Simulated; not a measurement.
# The vacancy V_Si in SiC (F-43m) at charge −1, part 2 of 2

Aim: the structure, spin and electronic states of V_Si in SiC (F-43m) with charge −1. The model is a cell of 432 host atoms with 1 Si taken out.

Plane-wave PAW DFT, PBEsol; relaxation and single points of a defect supercell at fixed charge in a uniform background.

So far. Step 3 (Single point): The largest moments in the atoms' spheres: C188 0.32, C248 0.32, C259 0.32, C258 0.32, C128 0.03, C118 0.03 μB.

## 4. Single point

Level of this step: plane-wave PAW DFT, PBEsol; single point of a supercell at fixed charge in a uniform background; PAW set soft_1.

The energy is taken again at one point at (¼, ¼, ¼), on the same structure. This run also reports how far each state near the gap is spread, and the spin density at the nuclei.

The sampling is now one point at (¼, ¼, ¼).

qm1_M3.quarter/input.yaml reads:

```yaml
crystal:
  checkpoint: "../qm1_M3.relax.run"
  host: checkpoint
total_charge: -1
basis:
  ecutwfc: 420
  xc_grid: 2
hamiltonian:
  xc: pbesol
  pseudopotentials: { kind: paw, paw: { folder: soft_1 }, xc_functional: pbe }
kpoints:
  mp_grid: { grid: [1, 1, 1], shift: [0.25, 0.25, 0.25] }
magnetization:
  spin_polarized: true
  initial_magnetization: 3
  spin_locking: { lock_magnetization: hard }
scf:
  occupations: { method: fixed }
  max_iter: 100
output:
  forces: true
  charged_corrections:
    epsilon: 7.06
    static_epsilon: 10.44
    defect_position: [0.5, 0.5, 0.5]
  eigenvalues: true
  eigenstates: { localisation: true }
  efg: {}
checkpoint:
  read: "../qm1_M3.relax.run"
  write: "../qm1_M3.quarter.run"
  compress: false
  write_wavefunctions: false
  write_every: 100000
```

On the command line:

```bash
$ dft run input.yaml --threads 32 --pin off --max-ram 84787MiB --backend cuda --events-out ev --progress --plain --runs-dir out --max-vram 78GiB
```

Numbers of over 12 decimals in the logs are rounded to 6 here.

What it wrote:

```text
[...]
GPU FFT provider: cuFFT
GPU libraries: cuBLAS 13.8.1, cuFFT 12.4.0, cuSOLVER 12.3.2
[...]
Crystal: 431 atoms, lattice volume = 4466.114 Å³
Basis set: ecut = 420 eV, 87555 PW (Γ), exchange–correlation on 250×250×250 points (8 copies of the dense FFT grid, shifted against one another)
Bands: 1295, of which v1, the nominal top of the filled ones, is band 863 counted from 1 (862 counted from 0)
Symmetry: 1 space group operations
[...]
k-points: 1
[...]
GPU buffer pool allocated for 1953125 grid points (all kernels)
[...]
SCF iter   6: F=-187000.467132 eV  HF=-187000.467132 eV  |Δ(HF+E_count)|=   1.34e-7  Δρ=4.87e-7 (↑4.52e-7 ↓4.87e-7)  dr2=2.98e-8  dr2_m=5.57e-10  M=3.000 μB ∫|m|=3.218 μB  Hψ=20656
SCF 1 converged in 6 iterations: F = -187000.467132 eV  dr2 = 2.98e-8
[...]
SCF converged after 6 iterations
Stability checked in part: among states of this total moment the steps that led to this state did not find it unstable. No probe was made; neither looks for a lower state of another moment (fixed_total_moment; see scf.lower_state_search)
Magnetization: 3.0000 μB (864.0000 up, 861.0000 down)
Absolute magnetization: 3.2239 μB (∫|ρ↑−ρ↓|, with the PAW one-centre terms)
[...]
Per-site moments (μB) at R_I (Å): [(1.4745600398531066e-6, 0.778256), (7.896973450883785e-7, 0.778297), (1.7047503925618617e-6, 0.778130), [... 6 left out ...]
Free energy (F): -187000.467132 eV
[...]
Internal energy: -187000.467132 eV  (E = F + TS)
E sigma→0 (E₀):  -187000.467132 eV
Fermi energy:    9.940351 (↑ 9.940351, ↓ 9.338955) eV
[...]
--- Forces (eV/Å), atoms counted from 1 ---
  atom   1  Si    -0.00142702    -0.00086620    -0.00247412
  atom   2  C      0.00116820     0.00036886     0.00240033
  [... 4 atoms left out ...]
  [... 425 more lines of this table ...]
  max |Σ_I F_I| component: 8.58e-5 eV/Å
--- PAW observables at the nuclei: V_zz in 10²¹ V/m², potentials from the cell's mean, atoms counted from 1 ---
  [...]
E_corr1          = +0.178860  (monopole, q²α_M/2εL)
[...]
--- Band table (eV) ---
[...]
```

Wall time 29 s (1 × NVIDIA GB200 with 32 threads of Arm Neoverse V2, shared host); peak memory 6 GiB; 9 min of CPU time.

Under PBEsol at one point at (¼, ¼, ¼) the largest force component on this structure is 0.02 eV/Å.

From eigenstates.tsv, first k-point; energies on the run's zero. The participation number counts the atoms that a state is spread over, of 431; bands count from 0.

```tsv
spin	band	energy (eV)	occupation	participation	largest share on	share
down	855	9.169	1.00	298.0	C198	0.01
down	856	9.174	1.00	258.7	C271	0.01
down	857	9.174	1.00	258.3	C331	0.01
down	858	9.331	1.00	14.9	C258	0.13
down	859	9.339	1.00	313.7	C246	0.01
down	860	9.339	1.00	313.7	C176	0.01
down	861	10.749	0.00	48.6	C259	0.13
down	862	10.770	0.00	325.2	C248	0.02
down	863	10.770	0.00	329.4	C188	0.02
down	864	10.836	0.00	10.5	C259	0.29
down	865	10.856	0.00	6.7	C258	0.31
up	858	9.164	1.00	268.4	C261	0.01
up	859	9.325	1.00	305.7	C188	0.01
up	860	9.325	1.00	305.7	C248	0.01
up	861	9.884	1.00	5.6	C259	0.40
up	862	9.940	1.00	6.9	C258	0.27
up	863	9.940	1.00	6.8	C188	0.35
up	864	10.773	0.00	398.3	Si1	0.00
up	865	10.773	0.00	398.3	Si1	0.00
up	866	10.774	0.00	398.4	Si1	0.00
up	867	11.543	0.00	392.7	Si17	0.00
up	868	11.543	0.00	392.7	Si37	0.00
```

Under PBEsol at one point at (¼, ¼, ¼), the highest filled state is spin up, spread over 7 of 431 atoms, and the lowest empty one, 0.81 eV above it, is spin down, spread over 49 of 431 atoms.

The largest moments in the atoms' spheres: C259 0.32, C188 0.32, C248 0.32, C258 0.32, C128 0.03, C118 0.03 μB.

Isotropic hyperfine couplings from the contact spin densities (Fermi contact term with core polarisation, no dipolar part), the largest:

```tsv
atom	isotope	distance from the centre (Å)	contact spin density (e/Å³)	A (MHz)
C259	13C	2.05	0.652	36.2
C258	13C	2.04	0.645	35.8
C248	13C	2.05	0.644	35.7
C188	13C	2.04	0.643	35.7
Si199	29Si	3.07	-0.152	6.7
Si189	29Si	3.07	-0.152	6.7
Si318	29Si	3.07	-0.152	6.7
Si249	29Si	3.07	-0.152	6.7
Si268	29Si	3.06	-0.151	6.6
Si328	29Si	3.07	-0.151	6.6
```

From the caveats of place-levels on the PBEsol run of this state at one point at (¼, ¼, ¼), each cut to its opening words:

- charge −1 (3 μB): how wide its charge is, is not read beside other atoms or cores, and a band state would take no correction

## 5. What came out

```json
{
  "charge": "−1",
  "total moment": "3.00 μB, locked in the input",
  "energy gained in the first finished relaxation of this state as set up": "9.26 eV, from the randomly displaced start",
  "largest displacement from the ideal sites": "0.16 Å",
  "atoms nearest to the centre": "C 2.04, C 2.04, C 2.05, C 2.05, Si 3.06, Si 3.06, Si 3.07, Si 3.07, Si 3.07, Si 3.07, Si 3.07, Si 3.07, Si 3.07, Si 3.07 Å",
  "correction by place-levels, image charge and alignment (PBEsol)": "0.17 eV",
  "largest moment in an atom's sphere": "0.32 μB on C259, 2.0 Å from the centre; 3 others come within a tenth of that",
  "highest filled state at the first k-point": "spin up, spread over 7 of 431 atoms",
  "lowest empty state at the first k-point": "0.81 eV above it, spin down, spread over 49 of 431 atoms",
  "largest contact hyperfine coupling": "36 MHz (13C, C259)"
}
```

In words: At charge −1 the cell relaxes by 9.26 eV from its start (a figure that depends in part on that start) in its first finished relaxation; after the last one (PBEsol) atoms stand up to 0.16 Å from the ideal sites; at the first k-point the highest filled state is spread over 7 of 431 atoms and the lowest empty one lies 0.81 eV above it. place-levels (PBEsol) holds charge −1 at 3 μB, and puts (0/−1) at 0.64 eV above the valence top, with a gap of 1.24 eV. The energy fell by 9.257 eV from the randomly displaced start; against the sites as typed, C188 ends farthest off, by 0.16 Å. Keep in mind: one k-point off the zone centre stands for the whole zone; PBEsol makes the gap too small and tends to spread out bound carriers.

[Logs are printed without paths, hosts, clocks, repeated set-up lines and the standing remarks that a program may print on its own settings, such as how far it seeks lower states.]

[Hosts, paths, dates, database ids (printed as entryN), source tags and the programs' standing remarks are cut or masked in the printed files.]

[A defect's name tells the site on which it was built; relaxed atoms can leave that site.]

[For some hosts the program warned that the k-mesh of the response run may be too coarse for force constants and the static dielectric constant; such warnings are not shown here.]
